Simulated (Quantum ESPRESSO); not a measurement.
# Bands by layer and vacuum level of the (100) face of NaBi (slab Na3Bi2), part 5 of 7

Aim: the bands that angle-resolved photoemission would see on the (100) face of NaBi (slab Na3Bi2), and the vacuum level.

Quantum ESPRESSO 7.5; DFT, PBEsol, plane waves, norm-conserving PseudoDojo pseudopotentials, scalar-relativistic (the session's first sound run).

So far, work function, upper face (eV): step 5 (planar potential and vacuum level) 2.42.

## Step 7: Bands by layer

The bands are solved at chosen points on the fixed potential, and their plane-wave coefficients give each state's share by layer.

File bands.in:

```
&control
  calculation = 'bands'
  prefix = 'pes'
  outdir = './tmp'
  pseudo_dir = './pp'
  verbosity = 'high'
/
&system
  ibrav = 0
  nat = 5
  ntyp = 2
  ecutwfc = 88.0
  ecutrho = 352.0
  occupations = 'smearing'
  nbnd = 37
  smearing = 'fd'
  degauss = 0.00367
/
&electrons
  conv_thr = 5e-09
  mixing_beta = 0.3
  electron_maxstep = 120
  mixing_mode = 'local-TF'
  diago_full_acc = .true.
/
ATOMIC_SPECIES
Na 22.9898 Na.upf
Bi 208.9804 Bi.upf
CELL_PARAMETERS angstrom
 3.405203480 0.000000000 0.000000000
 0.000000000 4.867139050 0.000000000
 0.000000000 0.000000000 22.810405880
ATOMIC_POSITIONS crystal
Na 0.500000000 0.500000000 0.640023330
Bi 1.000000000 1.000000000 0.575211460
Na 0.500000000 0.500000000 0.500000000
Bi 1.000000000 1.000000000 0.424788540
Na 0.500000000 0.500000000 0.359976670
K_POINTS crystal
48
 0.50000000 0.00000000 0.00000000 1
 0.46428571 0.00000000 0.00000000 1
 0.42857143 0.00000000 0.00000000 1
 0.39285714 0.00000000 0.00000000 1
 0.35714286 0.00000000 0.00000000 1
 0.32142857 0.00000000 0.00000000 1
 ! [... 40 more points ...]
 0.50000000 0.10000000 0.00000000 1
 0.50000000 0.05000000 0.00000000 1
```

On the command line:

```
$ OMP_NUM_THREADS=1 mpirun -n 8 pw.x -nk 8 -in bands.in > bands.out
```

The program printed:

```text
[banner, memory and clock lines left out]
Program PWSCF v.7.5 starts

          URL

     Atomic positions and unit cell read from directory:
     ./tmp/pes.save/

     Message from routine setup:
     using ibrav=0 with symmetry is DISCOURAGED, use correct ibrav instead

     G-vector sticks info

     bravais-lattice index     =            0
     lattice parameter (alat)  =       6.4349  a.u.
     unit-cell volume          =    2551.2113 (a.u.)^3
     number of atoms/cell      =            5
     number of atomic types    =            2
     number of electrons       =        57.00
     number of Kohn-Sham states=           37
     kinetic-energy cutoff     =      88.0000  Ry
     charge density cutoff     =     352.0000  Ry
     Exchange-correlation= PBESOL
                           (   1   4  10   8   0   0   0)

     celldm(1)=   6.434902  celldm(2)=   0.000000  celldm(3)=   0.000000
     celldm(4)=   0.000000  celldm(5)=   0.000000  celldm(6)=   0.000000

     crystal axes: (cart. coord. in units of alat)
               a(1) = (   1.000000   0.000000   0.000000 )
               a(2) = (   0.000000   1.429324   0.000000 )
               a(3) = (   0.000000   0.000000   6.698691 )

     reciprocal axes: (cart. coord. in units 2 pi/alat)
               b(1) = (  1.000000  0.000000  0.000000 )
               b(2) = (  0.000000  0.699631  0.000000 )
               b(3) = (  0.000000  0.000000  0.149283 )

     PseudoPot. # 1 for Na read from file:
     ./pp/Na.upf
     Pseudo is Norm-conserving, Zval =  9.0
     Generated using ONCVPSP code by D. R. Hamann
     Using radial grid of 2016 points,  4 beta functions with:
                l(1) =   0
                l(2) =   0
                l(3) =   1
                l(4) =   1

     PseudoPot. # 2 for Bi read from file:
     ./pp/Bi.upf
     Pseudo is Norm-conserving + core correction, Zval = 15.0
     Generated using ONCVPSP code by D. R. Hamann
     Using radial grid of 1472 points,  6 beta functions with:
                l(1) =   0
                l(2) =   0
                l(3) =   1
                l(4) =   1
                l(5) =   2
                l(6) =   2

     atomic species   valence    mass     pseudopotential
     Na                9.00    22.98980     Na( 1.00)
     Bi               15.00   208.98040     Bi( 1.00)

      8 Sym. Ops., with inversion, found

                                    s                        frac. trans.

      isym =  1     identity

 cryst.   s( 1) = (     1          0          0      )
                  (     0          1          0      )
                  (     0          0          1      )

 cart.    s( 1) = (  1.0000000  0.0000000  0.0000000 )
                  (  0.0000000  1.0000000  0.0000000 )
                  (  0.0000000  0.0000000  1.0000000 )

      isym =  2     180 deg rotation - cart. axis [0,0,1]

 cryst.   s( 2) = (    -1          0          0      )
                  (     0         -1          0      )
                  (     0          0          1      )

 cart.    s( 2) = ( -1.0000000  0.0000000  0.0000000 )
                  (  0.0000000 -1.0000000  0.0000000 )
                  (  0.0000000  0.0000000  1.0000000 )

      isym =  3     180 deg rotation - cart. axis [0,1,0]

 cryst.   s( 3) = (    -1          0          0      )
                  (     0          1          0      )
                  (     0          0         -1      )

 cart.    s( 3) = ( -1.0000000  0.0000000  0.0000000 )
                  (  0.0000000  1.0000000  0.0000000 )
                  (  0.0000000  0.0000000 -1.0000000 )

      isym =  4     180 deg rotation - cart. axis [1,0,0]

 cryst.   s( 4) = (     1          0          0      )
                  (     0         -1          0      )
                  (     0          0         -1      )

 cart.    s( 4) = (  1.0000000  0.0000000  0.0000000 )
                  (  0.0000000 -1.0000000  0.0000000 )
                  (  0.0000000  0.0000000 -1.0000000 )

      isym =  5     inversion

 cryst.   s( 5) = (    -1          0          0      )
[...]
cart.    s( 5) = ( -1.0000000  0.0000000  0.0000000 )
[...]
isym =  6     inv. 180 deg rotation - cart. axis [0,0,1]

 cryst.   s( 6) = (     1          0          0      )
[...]
cart.    s( 6) = (  1.0000000  0.0000000  0.0000000 )
[...]
isym =  7     inv. 180 deg rotation - cart. axis [0,1,0]

 cryst.   s( 7) = (     1          0          0      )
                  (     0         -1          0      )
                  (     0          0          1      )

 cart.    s( 7) = (  1.0000000  0.0000000  0.0000000 )
                  (  0.0000000 -1.0000000  0.0000000 )
                  (  0.0000000  0.0000000  1.0000000 )

      isym =  8     inv. 180 deg rotation - cart. axis [1,0,0]

 cryst.   s( 8) = (    -1          0          0      )
                  (     0          1          0      )
                  (     0          0          1      )

 cart.    s( 8) = ( -1.0000000  0.0000000  0.0000000 )
                  (  0.0000000  1.0000000  0.0000000 )
                  (  0.0000000  0.0000000  1.0000000 )

   Cartesian axes

     site n.     atom                  positions (alat units)
         1        Na     tau(   1) = (   0.5000000   0.7146620   4.2873185  )
         2        Bi     tau(   2) = (   1.0000000   1.4293240   3.8531638  )
         3        Na     tau(   3) = (   0.5000000   0.7146620   3.3493455  )
         4        Bi     tau(   4) = (   1.0000000   1.4293240   2.8455272  )
         5        Na     tau(   5) = (   0.5000000   0.7146620   2.4113725  )

   Crystallographic axes

     site n.     atom                  positions (cryst. coord.)
         1        Na     tau(   1) = (  0.5000000  0.5000000  0.6400233  )
         2        Bi     tau(   2) = (  1.0000000  1.0000000  0.5752115  )
         3        Na     tau(   3) = (  0.5000000  0.5000000  0.5000000  )
         4        Bi     tau(   4) = (  1.0000000  1.0000000  0.4247885  )
         5        Na     tau(   5) = (  0.5000000  0.5000000  0.3599767  )

     number of k points=    48  Fermi-Dirac smearing, width (Ry)=  0.0037
                       cart. coord. in units 2pi/alat
        k(    1) = (   0.5000000   0.0000000   0.0000000), wk =   0.0416667
        k(    2) = (   0.4642857   0.0000000   0.0000000), wk =   0.0416667
        k(    3) = (   0.4285714   0.0000000   0.0000000), wk =   0.0416667
        k(    4) = (   0.3928571   0.0000000   0.0000000), wk =   0.0416667
        k(    5) = (   0.3571429   0.0000000   0.0000000), wk =   0.0416667
        k(    6) = (   0.3214286   0.0000000   0.0000000), wk =   0.0416667
        k(    7) = (   0.2857143   0.0000000   0.0000000), wk =   0.0416667
        k(    8) = (   0.2500000   0.0000000   0.0000000), wk =   0.0416667
        k(    9) = (   0.2142857   0.0000000   0.0000000), wk =   0.0416667
        k(   10) = (   0.1785714   0.0000000   0.0000000), wk =   0.0416667
        k(   11) = (   0.1428571   0.0000000   0.0000000), wk =   0.0416667
        k(   12) = (   0.1071429   0.0000000   0.0000000), wk =   0.0416667
        k(   13) = (   0.0714286   0.0000000   0.0000000), wk =   0.0416667
        k(   14) = (   0.0357143   0.0000000   0.0000000), wk =   0.0416667
        k(   15) = (   0.0000000   0.0000000   0.0000000), wk =   0.0416667
        k(   16) = (   0.0000000   0.0349816   0.0000000), wk =   0.0416667
[...]
cryst. coord.
[...]
k(   41) = (   0.5000000   0.4000000   0.0000000), wk =   0.0416667
        k(   42) = (   0.5000000   0.3500000   0.0000000), wk =   0.0416667
        k(   43) = (   0.5000000   0.3000000   0.0000000), wk =   0.0416667
        k(   44) = (   0.5000000   0.2500000   0.0000000), wk =   0.0416667
        k(   45) = (   0.5000000   0.2000000   0.0000000), wk =   0.0416667
        k(   46) = (   0.5000000   0.1500000   0.0000000), wk =   0.0416667
        k(   47) = (   0.5000000   0.1000000   0.0000000), wk =   0.0416667
        k(   48) = (   0.5000000   0.0500000   0.0000000), wk =   0.0416667

     Dense  grid:   284597 G-vectors     FFT dimensions: (  40,  60, 270)

     Dynamical RAM for                 wfc:      20.08 MB

     Dynamical RAM for     wfc (w. buffer):      20.08 MB

     Dynamical RAM for           str. fact:       8.69 MB

     Dynamical RAM for           local pot:       0.00 MB

     Dynamical RAM for          nlocal pot:      32.56 MB

     Dynamical RAM for                qrad:       3.01 MB

     Dynamical RAM for          rho,v,vnew:      27.86 MB

     Dynamical RAM for           G-vectors:      18.46 MB

     Dynamical RAM for          h,s,v(r/c):       0.25 MB

     Dynamical RAM for          <psi|beta>:       0.03 MB

     Dynamical RAM for                 psi:      40.16 MB

     Dynamical RAM for                hpsi:      40.16 MB

     Dynamical RAM for      wfcinit/wfcrot:      40.19 MB

     The potential is recalculated from file :
     ./tmp/pes.save/charge-density

     Starting wfcs are   33 randomized atomic wfcs +    4 random wfcs

     Band Structure Calculation
     Davidson diagonalization with overlap

     Computing kpt #:     1  of     6 on this pool

     Computing kpt #:     2  of     6 on this pool

     Computing kpt #:     3  of     6 on this pool

     Computing kpt #:     4  of     6 on this pool

     Computing kpt #:     5  of     6 on this pool

     Computing kpt #:     6  of     6 on this pool

     ethr =  8.77E-12,  avg # of iterations = 43.9

     End of band structure calculation

          k = 0.5000 0.0000 0.0000 ( 35584 PWs)   bands (ev):

   -51.7739 -51.7739 -51.2917 -23.9047 -23.9030 -23.8989 -23.8988 -23.8343
   -23.8342 -23.4219 -23.4090 -23.3707 -21.3525 -21.3208 -21.2994 -21.2925
   -21.2909 -21.2601 -21.2320 -21.2092 -21.1836 -21.1812  -8.8918  -8.1832
    -2.8891  -2.0679  -0.3685   1.1213   1.9616   2.0109   3.4232   3.8213
     4.0978   5.0190   5.0606   5.4581   5.8077

          k = 0.4643 0.0000 0.0000 ( 35580 PWs)   bands (ev):

   -51.7739 -51.7739 -51.2917 -23.9048 -23.9030 -23.8982 -23.8982 -23.8343
   -23.8343 -23.4212 -23.4091 -23.3708 -21.3517 -21.3201 -21.3000 -21.2918
   -21.2902 -21.2602 -21.2321 -21.2097 -21.1855 -21.1833  -8.9227  -8.2134
    -2.8206  -1.9997  -0.4115   1.0859   1.9248   1.9415   3.4049   3.8020
     4.1327   4.9400   4.9880   5.5791   5.6992

          k = 0.4286 0.0000 0.0000 ( 35556 PWs)   bands (ev):

   -51.7740 -51.7740 -51.2918 -23.9050 -23.9033 -23.8965 -23.8964 -23.8345
   -23.8345 -23.4194 -23.4093 -23.3710 -21.3494 -21.3180 -21.3019 -21.2896
   -21.2879 -21.2603 -21.2323 -21.2115 -21.1909 -21.1889  -9.0107  -8.2992
    -2.6204  -1.8001  -0.5317   0.9860   1.7617   1.8208   3.2723   3.8363
     4.1633   4.7451   4.9242   5.5335   5.6968

          k = 0.3929 0.0000 0.0000 ( 35526 PWs)   bands (ev):

   -51.7741 -51.7741 -51.2919 -23.9054 -23.9036 -23.8936 -23.8935 -23.8348
   -23.8348 -23.4165 -23.4097 -23.3714 -21.3455 -21.3146 -21.3054 -21.2860
   -21.2843 -21.2605 -21.2326 -21.2165 -21.1994 -21.1960  -9.1436  -8.4289
    -2.3015  -1.4826  -0.7072   0.8369   1.5239   1.6658   3.0331   3.8571
     4.0773   4.6964   4.7952   5.4090   5.5409

          k = 0.3571 0.0000 0.0000 ( 35565 PWs)   bands (ev):

[...]
3.8927   4.5725   4.8570   5.1603   5.6219

          k = 0.3214 0.0000 0.0000 ( 35559 PWs)   bands (ev):

[...]
3.6715   4.3263   4.7134   5.4128   5.4858

          k = 0.2857 0.0000 0.0000 ( 35541 PWs)   bands (ev):

[...]
3.4475   4.0910   4.4552   5.2699   5.7829

          k = 0.2500 0.0000 0.0000 ( 35519 PWs)   bands (ev):

[...]
3.2368   3.8790   4.2166   5.0560   5.6058

          k = 0.2143 0.0000 0.0000 ( 35583 PWs)   bands (ev):

[...]
3.0484   3.6976   4.0071   4.8623   5.4063

          k = 0.1786 0.0000 0.0000 ( 35595 PWs)   bands (ev):

[...]
2.8923   3.5583   3.8289   4.6949   5.2332

          k = 0.1429 0.0000 0.0000 ( 35585 PWs)   bands (ev):

[...]
2.8739   3.5140   3.6826   4.5564   5.0901

          k = 0.1071 0.0000 0.0000 ( 35597 PWs)   bands (ev):

[...]
3.1005   3.5686   3.8312   4.4493   4.9781

          k = 0.0714 0.0000 0.0000 ( 35635 PWs)   bands (ev):

[...]
3.4871   3.6510   4.3420   4.4599   4.8976

          k = 0.0357 0.0000 0.0000 ( 35611 PWs)   bands (ev):

[...]
3.4382   4.1928   4.3164   4.8490   4.9559

          k = 0.0000 0.0000 0.0000 ( 35637 PWs)   bands (ev):

[...]
3.4218   4.3017   4.4227   4.8323   5.1704

          k = 0.0000 0.0350 0.0000 ( 35617 PWs)   bands (ev):

[...]
3.4363   4.3163   4.4272   4.8105   5.1756

[...]
k = 0.5000 0.2799 0.0000 ( 35482 PWs)   bands (ev):

[...]
4.2363   4.3133   5.0943   5.1918   5.7259

          k = 0.5000 0.2449 0.0000 ( 35526 PWs)   bands (ev):

[...]
4.0810   4.3990   5.0207   5.1822   5.8455

          k = 0.5000 0.2099 0.0000 ( 35530 PWs)   bands (ev):

[...]
3.9917   4.4777   4.9021   5.2605   5.8910

          k = 0.5000 0.1749 0.0000 ( 35508 PWs)   bands (ev):

[...]
4.1446   4.5113   4.8945   5.3051   5.8651

          k = 0.5000 0.1399 0.0000 ( 35494 PWs)   bands (ev):

[...]
4.1977   4.4687   5.0662   5.3062   5.8078

          k = 0.5000 0.1049 0.0000 ( 35522 PWs)   bands (ev):

[...]
4.3345   4.3418   5.2636   5.3882   5.4910

          k = 0.5000 0.0700 0.0000 ( 35546 PWs)   bands (ev):

   -51.7739 -51.7739 -51.2917 -23.9048 -23.9030 -23.8988 -23.8988 -23.8343
   -23.8343 -23.4219 -23.4091 -23.3708 -21.3523 -21.3208 -21.2993 -21.2929
   -21.2910 -21.2600 -21.2320 -21.2091 -21.1833 -21.1810  -8.8809  -8.1720
    -2.8576  -2.0415  -0.3419   0.8183   1.6163   2.1262   3.4789   4.1213
     4.1370   4.7888   5.1779   5.2344   5.7053

          k = 0.5000 0.0350 0.0000 ( 35566 PWs)   bands (ev):

   -51.7739 -51.7739 -51.2917 -23.9047 -23.9030 -23.8988 -23.8988 -23.8343
   -23.8342 -23.4219 -23.4090 -23.3707 -21.3525 -21.3208 -21.2994 -21.2926
   -21.2909 -21.2601 -21.2320 -21.2092 -21.1835 -21.1812  -8.8890  -8.1804
    -2.8811  -2.0612  -0.3617   1.0361   1.8386   2.0696   3.4372   3.9107
     4.1081   5.0713   5.1004   5.2348   5.7059

     XML data file, pseudopotentials, collected wavefunctions

                                        0.00s GPU  (     278 calls)
```

Run time: 82 s. Hardware: 8 MPI ranks of Arm Neoverse V2, shared host; 11 min of CPU time.

A(k,E), total over k along the path and E. Zero: Fermi level.

Ten even steps from '_' (0.01 eV⁻¹) to '@' (3.49 eV⁻¹), each cell a mean:
```
%%%%%%==##++----==::==@@@@####%%@@--==----**##====%%@@%%%%%%
**==::%%++++%%%%++**##%%==--====++++..::++##--++==::++++++++
__::==..**%%%%##++====..::--....--========::==::--==..______
____..==..--@@@@%%%%**==========++%%++==..::**####++==::..__
@@**....==##==..::..__::----::::==++++__----________..--++@@
..==%%--..--::::..::==--..::----....====..____________::==..
======##%%==----==::________....::==##--____________::----==
____::==**%%==--....__..--======::..__--..____....==----..__
______::%%##****++++====::____________::::::%%@@%%**##--....
====::--....==**%%**==________________::%%@@::--==++----====
____**++..______..::--==..__________::%%%%**==::..__________
__::--====..________----==--::::==%%##::++++==::::..________
==----____--==--....--##**##%%##++::..==..::::::--==========
..--..________..----::..--==....::==--______--======--::....
==..______________________..====::__________________..--====
____________________________________________________________
____________________________________________________________
____________________________________________________________
____________________________________________________________
____________________________________________________________
____________________________________________________________
____________________________________________________________
```
Columns: k along the path (Å⁻¹) from 0 to 3.14; rows upwards: E (eV) from -7.7 to 3.18.

A(k,E), top over k along the path and E. Zero: Fermi level.

Values in eV⁻¹, 12 rows by 16 columns, each cell a mean:
```
0.98 0.76 0.62 0.51 0.34 0.51 0.72 0.67 1.00 0.62 0.48 0.89 0.71 0.78 0.98 1.08
0.22 0.42 0.61 1.01 0.76 0.67 0.54 0.53 0.43 0.78 0.61 0.42 0.65 0.60 0.15 0.13
0.77 0.35 0.49 0.51 0.42 0.35 0.47 0.62 0.66 0.73 0.38 0.29 0.08 0.11 0.34 0.74
0.36 0.75 0.76 0.45 0.42 0.26 0.07 0.22 0.35 0.46 0.35 0.03 0.04 0.08 0.43 0.37
0.10 0.20 0.97 0.87 0.72 0.49 0.39 0.23 0.09 0.04 0.37 0.38 0.67 0.70 0.52 0.16
0.23 0.55 0.18 0.26 0.46 0.54 0.20 0.03 0.03 0.09 0.75 0.86 0.37 0.29 0.11 0.17
0.38 0.38 0.28 0.22 0.08 0.24 0.64 0.67 0.67 0.66 0.41 0.51 0.43 0.41 0.39 0.35
0.36 0.11 0.02 0.09 0.25 0.22 0.23 0.35 0.34 0.32 0.08 0.09 0.33 0.34 0.36 0.38
0.03 0.01 0.01 0.01 0.01 0.01 0.01 0.03 0.03 0.02 0.01 0.01 0.02 0.02 0.03 0.04
0.01 0.00 0.00 0.00 0.00 0.00 0.01 0.01 0.01 0.01 0.00 0.00 0.01 0.01 0.01 0.01
0.00 0.00 0.00 0.00 0.00 0.00 0.00 0.00 0.00 0.00 0.00 0.00 0.00 0.00 0.00 0.00
0.00 0.00 0.00 0.00 0.00 0.00 0.00 0.00 0.00 0.00 0.00 0.00 0.00 0.00 0.00 0.00
```
Columns: k along the path (Å⁻¹) from 0 to 3.14; rows upwards: E (eV) from -7.7 to 3.18.

A(k,E), middle over k along the path and E. Zero: Fermi level.

Ten even steps from '0' (0.00 eV⁻¹) to '9' (0.73 eV⁻¹), each cell a mean:
```
454110012013113441102243355434
532421130116311121001511114444
012144321130110021012232241000
000212544431100003220146532100
320023211101121123201100000123
112001110121012211220000000011
332222223100000012410000000133
002323100000122210010000011310
100164221111000000021189889421
773111345310000000027833454567
016610000221000000387442100000
001572000022122358614410000000
112015752249977641141211111111
031000035531331124300023332100
310000000000013420000000001233
000000000000000000000000000000
000000000000000000000000000000
000000000000000000000000000000
000000000000000000000000000000
000000000000000000000000000000
000000000000000000000000000000
000000000000000000000000000000
```
Columns: k along the path (Å⁻¹) from 0 to 3.14; rows upwards: E (eV) from -7.7 to 3.18.

Peaks of A(k,E) at the labelled points: for each region the eleven nearest the zero at most, each over 6 % of that point's highest, and the highest may be left out; weight and spread sum the levels within three half widths or 0.3 eV, so near peaks share levels. Peaks of the spectral function, the first 40 of 95 rows:

```tsv
point	weight on	E (eV)	A (1/eV)	weight near the peak	rms spread of levels (eV)
X	total	-3.9	4.011	1	0
X	total	-3.08	4.011	1	0
X	total	-1.38	3.999	1	0
X	total	0.12	4.059	1	0
X	total	0.98	7.334	2	0.025
X	total	2.42	4.218	1	0
X	total	2.82	4.454	2	0.138
X	total	3.08	4.303	2	0.138
X	top	-3.9	1.306	0.325	0
X	top	-3.08	1.598	0.4	0
X	top	-1.38	1.106	0.276	0
X	top	0.12	1.314	0.322	0
X	top	0.98	2.83	0.772	0.025
X	top	2.42	1.613	0.382	0
X	top	2.82	1.652	0.834	0.137
X	top	3.1	1.989	0.834	0.137
X	middle	-3.9	0.692	0.174	0
X	middle	-3.08	0.214	0.051	0
X	middle	-1.38	1.403	0.353	0
X	middle	0.12	0.725	0.18	0
X	middle	1	0.575	0.154	0.023
X	middle	2.42	0.77	0.185	0
X	middle	2.82	0.777	0.202	0.073
Γ	total	-3.32	3.964	1	0
Γ	total	-1.62	4.261	1	0
Γ	total	-1.3	4.336	1	0
Γ	total	-0.86	4.147	1	0
Γ	total	0.12	4.076	1	0
Γ	total	1.26	4.613	2	0.102
Γ	total	1.46	4.659	2	0.102
Γ	total	2.06	4.333	1	0
Γ	total	2.42	4.283	1	0
Γ	top	-3.32	1.137	0.286	0
Γ	top	-1.62	1.397	0.322	0
Γ	top	-1.3	1.751	0.409	0
Γ	top	-0.86	1.641	0.397	0
Γ	top	0.12	1.572	0.386	0
Γ	top	1.26	1.564	0.715	0.102
Γ	top	1.46	1.736	0.715	0.102
Γ	top	2.06	1.626	0.391	0
```

[end of part 5 of 7]

[Logs are printed without paths, hosts, clocks, repeated set-up lines and the standing remarks that a program may print on its own settings, such as how far it seeks lower states.]

[Hosts, paths, dates, database ids (printed as entryN), source tags and the programs' standing remarks are cut or masked in the printed files.]

[Maps of the electrostatic potential energy from the unnamed code leave out the sawtooth potential of an applied field or a dipole correction, so their vacuum need not be flat; work functions include it.]
